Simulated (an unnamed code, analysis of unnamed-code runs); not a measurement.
# LaNbO4 (C2/c): the host for defect calculations, part 2 of 3

Before any defect goes in: LaNbO4 (C2/c) at rest, and how it screens a charge.

unnamed code; plane-wave PAW DFT, LDA; relaxation of the host's cell and atoms (the session's first sound run).

So far: The starting structure; Host cell relaxation.

### Step 3. Dielectric tensors of the host

The response to a uniform electric field gives the electronic dielectric tensor.

This step: plane-wave PAW DFPT, PBEsol; dielectric tensors, Born charges and zone-centre modes of the host (unnamed code).

Contents of eps/input.yaml:

```yaml
crystal:
  lattice:
    - [3.5788235205, -5.6333765809, 0.0346514704]
    - [3.5788235205, 5.6333765809, 0.0346514704]
    - [-3.2996859338, 0.0, 3.8901159243]
  atoms:
    - { symbol: La, position: [0.6314515945, 0.3685484055, 0.75] }
    - { symbol: La, position: [0.3685484055, 0.6314515945, 0.25] }
    - { symbol: Nb, position: [0.0981265334, 0.9018734666, 0.75] }
    - { symbol: Nb, position: [0.9018734666, 0.0981265334, 0.25] }
    - { symbol: O, position: [0.7984677416, 0.7375102928, 0.3019856991] }
    - { symbol: O, position: [0.2624897072, 0.2015322584, 0.1980143009] }
    - { symbol: O, position: [0.2015322584, 0.2624897072, 0.6980143009] }
    - { symbol: O, position: [0.7375102928, 0.7984677416, 0.8019856991] }
    - { symbol: O, position: [0.0562581468, 0.6451411197, 0.8380141581] }
    - { symbol: O, position: [0.3548588803, 0.9437418532, 0.6619858419] }
    - { symbol: O, position: [0.9437418532, 0.3548588803, 0.1619858419] }
    - { symbol: O, position: [0.6451411197, 0.0562581468, 0.3380141581] }
basis:
  ecutwfc: 420
hamiltonian:
  xc: pbesol
kpoints:
  mp_grid: { grid: [5, 5, 6] }
scf:
  occupations: { method: fixed }
  max_iter: 100
phonons:
  method: dfpt
  dielectric: true
  rigid_motions: translations
```

Command:

```
$ dft run input.yaml --threads 4 --pin off --max-ram 7536MiB --backend cpu --events-out ev --progress --plain --runs-dir out
```

Numbers of over 12 decimals in the logs are rounded to 6 here.

Output:

```text
[...]
Crystal: 12 atoms, lattice volume = 158.144 Å³
Basis set: ecut = 420 eV, 3079 PW (Γ), exchange–correlation on 90×90×72 points (8 copies of the dense FFT grid, shifted against one another)
Bands: 60, of which v1, the nominal top of the filled ones, is band 48 counted from 1 (47 counted from 0)
Symmetry: 4 space group operations
k-points: 76 of 150 (irreducible under 1 space group operation, time reversal used)
[...]
SCF iter   1: F=—  HF=-25818.233657 eV  |F-HF|=—  |Δ(HF+E_count)|=         —  Δρ=1.67e-2  dr2=3.76e-1  ethr=1.77e-3  ⟨swp⟩=4.2  Hψ=15320  notcnv=0  defer=734
[...]
SCF iter  10: F=-25818.150413 eV  HF=-25818.150413 eV  |F-HF|=4.00e-11  |Δ(HF+E_count)|=   1.13e-9  Δρ=1.68e-7  dr2=8.47e-11  ethr=1.00e-12  ⟨swp⟩=19.0  Hψ=36743  notcnv=0
SCF 1 converged in 10 iterations: F = -25818.150413 eV  dr2 = 8.47e-11
[...]
NSCF: frozen V_eff on 10 k-points
DFPT response loops at Γ: preconditioner auto → Resta (q_TF=auto, 2.511 Å⁻¹)  ε∞=4.1 (no band partly filled); β = 1.00, the filter's whole step (`scf.mixing.beta` (0.50) is not read by the response loops at its default; [...]
SCF converged after 10 iterations
Free energy (F): -25818.150413 eV
[...]
Internal energy: -25818.150413 eV  (E = F + TS)
E sigma→0 (E₀):  -25818.150413 eV
Fermi energy:    9.612646 eV
[...]
--- Band table (eV; the first three rows and the last of 76) ---
[...]
[... further k-points left out ...]
--- Phonons (Γ-DFPT): 12 representative perturbations + reference, on 76 of 150 k-points (Σ response iterations 54) ---
  k mesh reduced under 1 symmetry operation, with k and −k counted as one. Each operation leaves every solved perturbation unchanged. A smaller set is not considered because the run solves the response to a homogeneous field
  ASR residual: 7.479e-5 → 0.000e0 eV/Å²; symmetrization residual: 2.617e-6 eV/Å²
  ASR residual per site (eV/Å²): 6.13e-5 6.13e-5 7.23e-5 7.23e-5 6.97e-5 6.97e-5 6.97e-5 6.97e-5 7.48e-5 7.48e-5 7.48e-5 7.48e-5
  Γ frequencies (cm⁻¹): 0.00 0.00 0.00 116.63 128.19 135.48 139.70 159.87 174.27 190.03 194.44 195.62 217.51 219.96 224.59 245.59 264.13 288.26 312.90 323.80 328.84 348.93 368.34 399.08 413.87 415.81 442.72 512.76 565.46 615.61 620.02 639.18 641.10 663.47 [...]
  ε∞ (high-frequency dielectric tensor):
        5.201758    -0.000000    -0.266345
       -0.000000     4.830245     0.000000
       -0.266345     0.000000     4.997772
  ε⁰ (static dielectric tensor: ions relaxed, cell fixed):
       26.346248    -0.000000    -8.566038
       -0.000000    15.075154    -0.000000
       -8.566038    -0.000000    22.952858
  ε⁰ − ε∞ (ionic part):
       21.144490    -0.000000    -8.299693
       -0.000000    10.244909    -0.000000
       -8.299693    -0.000000    17.955087
  softest optical mode at Γ: 116.63 cm⁻¹; the repairs (sum rule, projections) moved no ω² at Γ by more than (2.02 cm⁻¹)²
  Born effective charges Z* (e; rows j = field, columns β = displacement):
    site 0:
         4.90033    0.00000    0.10161
         0.00000    4.30598    0.00000
         0.61302    0.00000    4.62811
    site 1:
         4.90033    0.00000    0.10161
         0.00000    4.30598    0.00000
         0.61302    0.00000    4.62811
    site 2:
         5.88280   -0.00000   -0.91031
        -0.00000    5.49025    0.00000
        -1.40982    0.00000    5.59976
    site 3:
         5.88280   -0.00000   -0.91031
        -0.00000    5.49025    0.00000
        -1.40982    0.00000    5.59976
    site 4:
        -1.88757   -0.14317    0.00034
        -0.06321   -2.16137    0.61834
        -0.03006    0.62211   -3.62641
    site 5:
        -1.88757    0.14317    0.00034
         0.06321   -2.16137   -0.61834
        -0.03006   -0.62211   -3.62641
    site 6:
        -1.88757   -0.14317    0.00034
        -0.06321   -2.16137    0.61834
        -0.03006    0.62211   -3.62641
    site 7:
        -1.88757    0.14317    0.00034
         0.06321   -2.16137   -0.61834
        -0.03006   -0.62211   -3.62641
    site 8:
        -3.50400   -1.14354    0.40402
        -1.04746   -2.73675    0.71837
         0.42846    0.66507   -1.48753
    site 9:
        -3.50400    1.14354    0.40402
         1.04746   -2.73675   -0.71837
         0.42846   -0.66507   -1.48753
    site 10:
        -3.50400   -1.14354    0.40402
[...]
site 11:
[...]
Z* charge neutrality: 2.622e-5 e pre-enforcement
  k-mesh period / interband length: 30.6 Å / 1.32 Å = 23.18 at k = (0.0000, 0.0000, 0.0000), direct gap 3.859 eV — 14 or more, which is no proof of convergence
  optical modes at Γ without the LO–TO term, one row a degenerate level:
      ω (cm⁻¹)  modes    IR ((D/Å)²/amu)
[...]
optical modes at Γ + LO–TO along q̂ = [1.0000, 0.0000, 0.0000]:
      ω (cm⁻¹)  modes    IR ((D/Å)²/amu)
[...]
optical modes at Γ + LO–TO along q̂ = [0.0000, 1.0000, 0.0000]:
      ω (cm⁻¹)  modes    IR ((D/Å)²/amu)
[...]
optical modes at Γ + LO–TO along q̂ = [0.0000, 0.0000, 1.0000]:
      ω (cm⁻¹)  modes    IR ((D/Å)²/amu)
[...]
413.87      1            24.1360
        415.81      1             0.0000
        442.72      1             0.0000
        512.76      1             2.6271
        615.61      1            44.7162
        620.02      1             0.0000
        635.40      1            68.1420
        641.10      1             0.0000
        663.47      1             0.0000
        773.80      1           115.9441
        776.12      1             7.5848
        796.19      1             0.0000
```

It took 7.1 min on 4 threads of Intel Xeon Platinum 8375C at 2.90GHz (Ice Lake), shared host; peak memory 3.5 GiB.

Electronic dielectric tensor:

```
 5.20  0.00 -0.27
 0.00  4.83  0.00
-0.27  0.00  5.00
```

Static dielectric tensor:

```
26.35  0.00 -8.57
 0.00 15.08  0.00
-8.57  0.00 22.95
```

The principal values of the electronic dielectric tensor are 4.81, 4.83 and 5.38. The principal values of the static dielectric tensor are 15.08, 15.92 and 33.38.

### Step 4. Primitive cell on a dense mesh

A dense mesh gives the host's converged energy, against which the supercell's sampling is tested.

This step: plane-wave PAW DFT, LDA; single point of the host's primitive cell on a dense mesh (unnamed code).

dense/input.yaml, as its differences from eps/input.yaml of step 3:

```diff
@@ -20,12 +20,9 @@
   ecutwfc: 420
+  xc_grid: 2
 hamiltonian:
-  xc: pbesol
+  xc: lda
 kpoints:
-  mp_grid: { grid: [5, 5, 6] }
+  mp_grid: { grid: [6, 6, 7] }
 scf:
-  occupations: { method: fixed }
-  max_iter: 100
-phonons:
-  method: dfpt
-  dielectric: true
-  rigid_motions: translations
+  occupations: { method: fermi_dirac, width: 0.01 }
+  max_iter: 80
```

Output:

```text
[...]
Crystal: 12 atoms, lattice volume = 158.144 Å³
Basis set: ecut = 420 eV, 3079 PW (Γ), exchange–correlation on 90×90×72 points (8 copies of the dense FFT grid, shifted against one another)
Bands: 60, of which v1, the nominal top of the filled ones, is band 48 counted from 1 (47 counted from 0)
Symmetry: 4 space group operations
[...]
k-points: 76 of 252
[...]
SCF iter   1: F=—  HF=-25498.114180 eV  |F-HF|=—  |Δ(HF+E_count)|=         —  Δρ=1.76e-2  dr2=4.52e-1  ethr=1.77e-3  ⟨swp⟩=6.8  Hψ=18707  notcnv=0  defer=10
[...]
SCF iter   8: F=-25498.011238 eV  HF=-25498.011238 eV  |F-HF|=5.58e-9  |Δ(HF+E_count)|=   1.48e-7  Δρ=2.92e-6  dr2=1.92e-8  ethr=1.65e-10  ⟨swp⟩=3.0  Hψ=8589  notcnv=0
SCF 1 converged in 8 iterations: F = -25498.011238 eV  dr2 = 1.92e-8
[...]
SCF converged after 8 iterations
Free energy (F): -25498.011238 eV
[...]
Internal energy: -25498.011238 eV  (E = F + TS)
E sigma→0 (E₀):  -25498.011238 eV
Fermi energy:    11.151407 eV
[...]
```

It took 6.9 s on 4 threads; peak memory 1.1 GiB.

### Step 5. Self-consistent run

This step: plane-wave PAW DFT, LDA; single point of the defect-free supercell, a test of its k-points (unnamed code).

System of this step: LaNbO4 (C2/c). Symmetry: C2/c, No. 15, monoclinic system. The conventional cell has a = 7.158 Å, b = 11.267 Å, c = 5.101 Å, α = 90.00°, β = 129.75°, γ = 90.00°. Nearest to La lie 8 O at 2.40 to 2.54 Å. Nearest to Nb lie 6 O at 1.85 to 2.34 Å. Nearest to O lie 2 Nb at 1.93 to 2.34 Å and 2 La at 2.45 to 2.54 Å. O has 1 Nb at 1.85 Å and 2 La at 2.40 to 2.46 Å nearest. Farther neighbours and most contacts between anions are not listed.

Contents of pristine.sampling/input.yaml:

```yaml
crystal:
  lattice:
    - [3.5788235205, -5.6333765809, 0.0346514704]
    - [3.5788235205, 5.6333765809, 0.0346514704]
    - [-6.5993718676, 0.0, 7.7802318486]
  atoms:
    - { symbol: La, position: [0.6314515945, 0.3685484055, 0.375] }
    - { symbol: La, position: [0.3685484055, 0.6314515945, 0.125] }
    - { symbol: Nb, position: [0.0981265334, 0.9018734666, 0.375] }
    - { symbol: Nb, position: [0.9018734666, 0.0981265334, 0.125] }
    - { symbol: O, position: [0.7984677416, 0.7375102928, 0.1509928496] }
    - { symbol: O, position: [0.2624897072, 0.2015322584, 0.0990071504] }
    - { symbol: O, position: [0.2015322584, 0.2624897072, 0.3490071505] }
    - { symbol: O, position: [0.7375102928, 0.7984677416, 0.4009928495] }
    - { symbol: O, position: [0.0562581468, 0.6451411197, 0.419007079] }
    - { symbol: O, position: [0.3548588803, 0.9437418532, 0.330992921] }
    - { symbol: O, position: [0.9437418532, 0.3548588803, 0.080992921] }
    - { symbol: O, position: [0.6451411197, 0.0562581468, 0.169007079] }
    - { symbol: La, position: [0.6314515945, 0.3685484055, 0.875] }
    - { symbol: La, position: [0.3685484055, 0.6314515945, 0.625] }
    - { symbol: Nb, position: [0.0981265334, 0.9018734666, 0.875] }
    - { symbol: Nb, position: [0.9018734666, 0.0981265334, 0.625] }
    - { symbol: O, position: [0.7984677416, 0.7375102928, 0.6509928496] }
    - { symbol: O, position: [0.2624897072, 0.2015322584, 0.5990071504] }
    - { symbol: O, position: [0.2015322584, 0.2624897072, 0.8490071505] }
    - { symbol: O, position: [0.7375102928, 0.7984677416, 0.9009928496] }
    - { symbol: O, position: [0.0562581468, 0.6451411197, 0.919007079] }
    - { symbol: O, position: [0.3548588803, 0.9437418532, 0.830992921] }
    - { symbol: O, position: [0.9437418532, 0.3548588803, 0.580992921] }
    - { symbol: O, position: [0.6451411197, 0.0562581468, 0.669007079] }
basis:
  ecutwfc: 420
  xc_grid: 2
hamiltonian:
  xc: lda
kpoints:
  mp_grid: { grid: [1, 1, 1] }
scf:
  occupations: { method: fermi_dirac, width: 0.01 }
  max_iter: 80
```

Output:

```text
[...]
Crystal: 24 atoms, lattice volume = 316.289 Å³
Basis set: ecut = 420 eV, 6147 PW (Γ), exchange–correlation on 90×90×144 points (8 copies of the dense FFT grid, shifted against one another)
Bands: 120, of which v1, the nominal top of the filled ones, is band 96 counted from 1 (95 counted from 0)
Symmetry: 8 space group operations
[...]
k-points: 1
[...]
SCF iter   1: F=—  HF=-50995.178370 eV  |F-HF|=—  |Δ(HF+E_count)|=         —  Δρ=1.66e-2  dr2=7.60e-1  ethr=1.77e-3  ⟨swp⟩=7.0  Hψ=505  notcnv=0
[...]
SCF iter   8: F=-50994.995444 eV  HF=-50994.995444 eV  |F-HF|=5.27e-9  |Δ(HF+E_count)|=   1.68e-7  Δρ=2.76e-6  dr2=2.84e-8  ethr=1.65e-10  ⟨swp⟩=3.0  Hψ=215  notcnv=0
SCF 1 converged in 8 iterations: F = -50994.995444 eV  dr2 = 2.84e-8
[...]
SCF converged after 8 iterations
Free energy (F): -50994.995444 eV
[...]
Internal energy: -50994.995444 eV  (E = F + TS)
E sigma→0 (E₀):  -50994.995444 eV
Fermi energy:    11.233947 eV
[...]
```

Wall time 0.87 s (4 threads); peak memory 0.69 GiB.

Numbers from this step:

```
energy over dense mesh : 0.04279 eV/atom
```

### Step 6. Defect free supercell relaxed from its symmetric sites

This cell, the one that will hold the defects, is built from the relaxed host. Its coarser k-points can move the atoms a little, so it is relaxed from the symmetric sites, as the reference for the test of stability.

This step: plane-wave PAW DFT, LDA; relaxation of the defect-free supercell from its symmetric sites (unnamed code).

pristine.symmetric/input.yaml, as its differences from pristine.sampling/input.yaml of step 5:

```diff
@@ -40 +40,12 @@
   max_iter: 80
+output:
+  forces: true
+relax:
+  f_tol: 0.01
+  max_steps: 60
+  escape_saddle: false
+checkpoint:
+  write: "../pristine.symmetric.run"
+  compress: false
+  write_wavefunctions: false
+  write_every: 100000
```

Output:

```text
[...]
Crystal: 24 atoms, lattice volume = 316.289 Å³
Basis set: ecut = 420 eV, 6147 PW (Γ), exchange–correlation on 90×90×144 points (8 copies of the dense FFT grid, shifted against one another)
Bands: 120, of which v1, the nominal top of the filled ones, is band 96 counted from 1 (95 counted from 0)
Symmetry: 8 space group operations
[...]
k-points: 1
[...]
SCF iter   1: F=—  HF=-50995.178370 eV  |F-HF|=—  |Δ(HF+E_count)|=         —  Δρ=1.66e-2  dr2=7.60e-1  ethr=1.77e-3  ⟨swp⟩=7.0  Hψ=505  notcnv=0
[...]
SCF iter   7: F=-50994.995444 eV  HF=-50994.995443 eV  |F-HF|=6.20e-8  |Δ(HF+E_count)|=   1.06e-6  Δρ=1.50e-5  dr2=8.70e-7  ethr=1.30e-9  ⟨swp⟩=3.0  Hψ=437  notcnv=0
SCF 1 converged in 7 iterations: F = -50994.995444 eV  dr2 = 8.70e-7
[...]
relax step   1: F+E_penalty+E_count = -50994.99544352 eV  Δ(F+E_penalty+E_count) = +0.000e0 eV  max|allowed force component| = 5.796e-1 eV/Å  Δτ_max = 0.0000 Å  (7 SCF iters, dr2 threshold 2.50e-6 eV, accepted)
[...]
relax step   2: F+E_penalty+E_count = -50995.20467505 eV  Δ(F+E_penalty+E_count) = -2.092e-1 eV  max|allowed force component| = 6.290e-1 eV/Å  Δτ_max = 0.1798 Å  (6 SCF iters, dr2 threshold 2.10e-5 eV, accepted)
relax step   3: F+E_penalty+E_count = -50995.34864922 eV  Δ(F+E_penalty+E_count) = -1.440e-1 eV  max|allowed force component| = 2.020e-1 eV/Å  Δτ_max = 0.0510 Å  (6 SCF iters, dr2 threshold 2.47e-5 eV, accepted)
relax step   4: F+E_penalty+E_count = -50995.35522761 eV  Δ(F+E_penalty+E_count) = -6.578e-3 eV  max|allowed force component| = 1.540e-1 eV/Å  Δτ_max = 0.0058 Å  (5 SCF iters, dr2 threshold 4.21e-6 eV, accepted)
relax step   5: F+E_penalty+E_count = -50995.35860874 eV  Δ(F+E_penalty+E_count) = -3.381e-3 eV  max|allowed force component| = 3.207e-2 eV/Å  Δτ_max = 0.0067 Å  (5 SCF iters, dr2 threshold 2.45e-6 eV, accepted)
relax step   6: F+E_penalty+E_count = -50995.35892151 eV  Δ(F+E_penalty+E_count) = -3.128e-4 eV  max|allowed force component| = 1.048e-2 eV/Å  Δτ_max = 0.0018 Å  (6 SCF iters, accepted)
SCF iter   1: F=—  HF=-50995.358830 eV  |F-HF|=—  |Δ(HF+E_count)|=         —  Δρ=3.88e-4  dr2=2.24e-4  ethr=5.99e-6  ⟨swp⟩=3.0  Hψ=205  notcnv=0  defer=16
[...]
SCF iter   6: F=-50995.359034 eV  HF=-50995.359034 eV  |F-HF|=6.54e-8  |Δ(HF+E_count)|=   6.32e-9  Δρ=4.82e-6  dr2=7.83e-8  ethr=5.21e-11  ⟨swp⟩=4.0  Hψ=411  notcnv=0
SCF 7 converged in 6 iterations: F = -50995.359034 eV  dr2 = 7.83e-8
relax step   7: F+E_penalty+E_count = -50995.35903378 eV  Δ(F+E_penalty+E_count) = -1.123e-4 eV  max|allowed force component| = 6.873e-3 eV/Å  Δτ_max = 0.0035 Å  (6 SCF iters, accepted)
SCF converged after 6 iterations
Free energy (F): -50995.359034 eV
[...]
Internal energy: -50995.359034 eV  (E = F + TS)
E sigma→0 (E₀):  -50995.359034 eV
Fermi energy:    11.176127 eV
[...]
--- Forces (eV/Å), atoms counted from 1 ---
  atom   1  La     0.00000000     0.00503123     0.00000000
  atom   2  La     0.00000000    -0.00503123    -0.00000000
  atom   3  Nb     0.00000000     0.00010655    -0.00000000
  atom   4  Nb     0.00000000    -0.00010655     0.00000000
  atom   5  O     -0.00004738    -0.00434664    -0.00687270
  atom   6  O      0.00004738    -0.00434664     0.00687270
  atom   7  O      0.00004738     0.00434664     0.00687270
  atom   8  O     -0.00004738     0.00434664    -0.00687270
  atom   9  O     -0.00241626    -0.00329113    -0.00072830
  atom  10  O      0.00241626    -0.00329113     0.00072830
  atom  11  O      0.00241626     0.00329113     0.00072830
  atom  12  O     -0.00241626     0.00329113    -0.00072830
  atom  13  La     0.00000000     0.00503123    -0.00000000
  atom  14  La    -0.00000000    -0.00503123    -0.00000000
  atom  15  Nb     0.00000000     0.00010655    -0.00000000
  atom  16  Nb     0.00000000    -0.00010655     0.00000000
  atom  17  O     -0.00004738    -0.00434664    -0.00687270
  atom  18  O      0.00004738    -0.00434664     0.00687270
  atom  19  O      0.00004738     0.00434664     0.00687270
  atom  20  O     -0.00004738     0.00434664    -0.00687270
  atom  21  O     -0.00241626    -0.00329113    -0.00072830
  atom  22  O      0.00241626    -0.00329113     0.00072830
  atom  23  O      0.00241626     0.00329113     0.00072830
  atom  24  O     -0.00241626     0.00329113    -0.00072830
  max |Σ_I F_I| component: 3.90e-18 eV/Å
--- Relaxed structure (7 steps of the walk, 7 accepted, 0 SCFs on fresh bases) ---
  F+E_penalty+E_count = -50995.35903378 eV   max|allowed force component| = 6.873e-3 eV/Å
  atoms:
    - { symbol: La, position: [0.630103, 0.369897, 0.375] }
    - { symbol: La, position: [0.369897, 0.630103, 0.125] }
    - { symbol: Nb, position: [0.097930, 0.902070, 0.375] }
    - { symbol: Nb, position: [0.902070, 0.097930, 0.125] }
    - { symbol: O, position: [0.796587, 0.729931, 0.150171] }
    - { symbol: O, position: [0.270069, 0.203413, 0.099829] }
    - { symbol: O, position: [0.203413, 0.270069, 0.349829] }
    - { symbol: O, position: [0.729931, 0.796587, 0.400171] }
    - { symbol: O, position: [0.070668, 0.666539, 0.435696] }
    - { symbol: O, position: [0.333461, 0.929332, 0.314304] }
    - { symbol: O, position: [0.929332, 0.333461, 0.064304] }
    - { symbol: O, position: [0.666539, 0.070668, 0.185696] }
    - { symbol: La, position: [0.630103, 0.369897, 0.875000] }
    - { symbol: La, position: [0.369897, 0.630103, 0.625000] }
    - { symbol: Nb, position: [0.097930, 0.902070, 0.875000] }
    - { symbol: Nb, position: [0.902070, 0.097930, 0.625000] }
    - { symbol: O, position: [0.796587, 0.729931, 0.650171] }
    - { symbol: O, position: [0.270069, 0.203413, 0.599829] }
    - { symbol: O, position: [0.203413, 0.270069, 0.849829] }
    - { symbol: O, position: [0.729931, 0.796587, 0.900171] }
    - { symbol: O, position: [0.070668, 0.666539, 0.935696] }
    - { symbol: O, position: [0.333461, 0.929332, 0.814304] }
    - { symbol: O, position: [0.929332, 0.333461, 0.564304] }
    - { symbol: O, position: [0.666539, 0.070668, 0.685696] }
```

Wall time 4.7 s (4 threads); peak memory 0.72 GiB; 15 s of CPU time.

The steps of the relaxation:

```tsv
step	energy less that of the first step (eV)	largest force component (eV/Å)
1	0.0000	0.5796
2	-0.2092	0.6290
3	-0.3532	0.2020
4	-0.3598	0.1540
5	-0.3632	0.0321
6	-0.3635	0.0105
7	-0.3636	0.0069
```

Forces are held to the 8 operations that the run works with; a distortion that breaks them can't arise in this run.

The atoms that moved most (Å):

```tsv
atom	dx	dy	dz	length
O12	0.018	-0.039	0.131	0.138
O11	-0.018	-0.039	-0.131	0.138
O10	-0.018	0.039	-0.131	0.138
O21	0.018	0.039	0.131	0.138
O9	0.018	0.039	0.131	0.138
O23	-0.018	-0.039	-0.131	0.138
O24	0.018	-0.039	0.131	0.138
O22	-0.018	0.039	-0.131	0.138
```

The relaxed structure:

```xyz
24
Lattice="3.5788 -5.6334 0.0347 3.5788 5.6334 0.0347 -6.5994 0.0000 7.7802" Properties=species:S:1:pos:R:3 pbc="T T T"
La    1.1041   -1.4658    2.9522
La    2.7539    1.4658    1.0072
Nb    1.1041    4.5300    2.9522
Nb    2.7539   -4.5300    1.0072
O     4.4721   -0.3755    1.2213
O     1.0357   -0.3755    0.7931
O    -0.6141    0.3755    2.7382
O     2.8223    0.3755    3.1663
O    -0.2370    3.3568    3.4154
O     2.4451    3.3568    2.4891
O     4.0949   -3.3568    0.5441
O     1.4129   -3.3568    1.4703
La   -2.1956   -1.4658    6.8424
La   -0.5458    1.4658    4.8973
Nb   -2.1956    4.5300    6.8424
Nb   -0.5458   -4.5300    4.8973
O     1.1724   -0.3755    5.1114
O    -2.2640   -0.3755    4.6832
O    -3.9138    0.3755    6.6283
O    -0.4774    0.3755    7.0564
O    -3.5367    3.3568    7.3055
O    -0.8546    3.3568    6.3792
O     0.7953   -3.3568    4.4342
O    -1.8868   -3.3568    5.3604
```

The relaxation ends 15 meV an atom lower, with a largest force component of 0.0069 eV/Å.

(Part 2 of 3 ends here.)

[Logs are printed without paths, hosts, clocks, repeated set-up lines and the standing remarks that a program may print on its own settings, such as how far it seeks lower states.]

[Hosts, paths, dates, database ids (printed as entryN), source tags and the programs' standing remarks are cut or masked in the printed files.]

[Runs of the host that timed out are not shown.]

[For some hosts the program warned that the k-mesh of the response run may be too coarse for force constants and the static dielectric constant; such warnings are not always shown.]
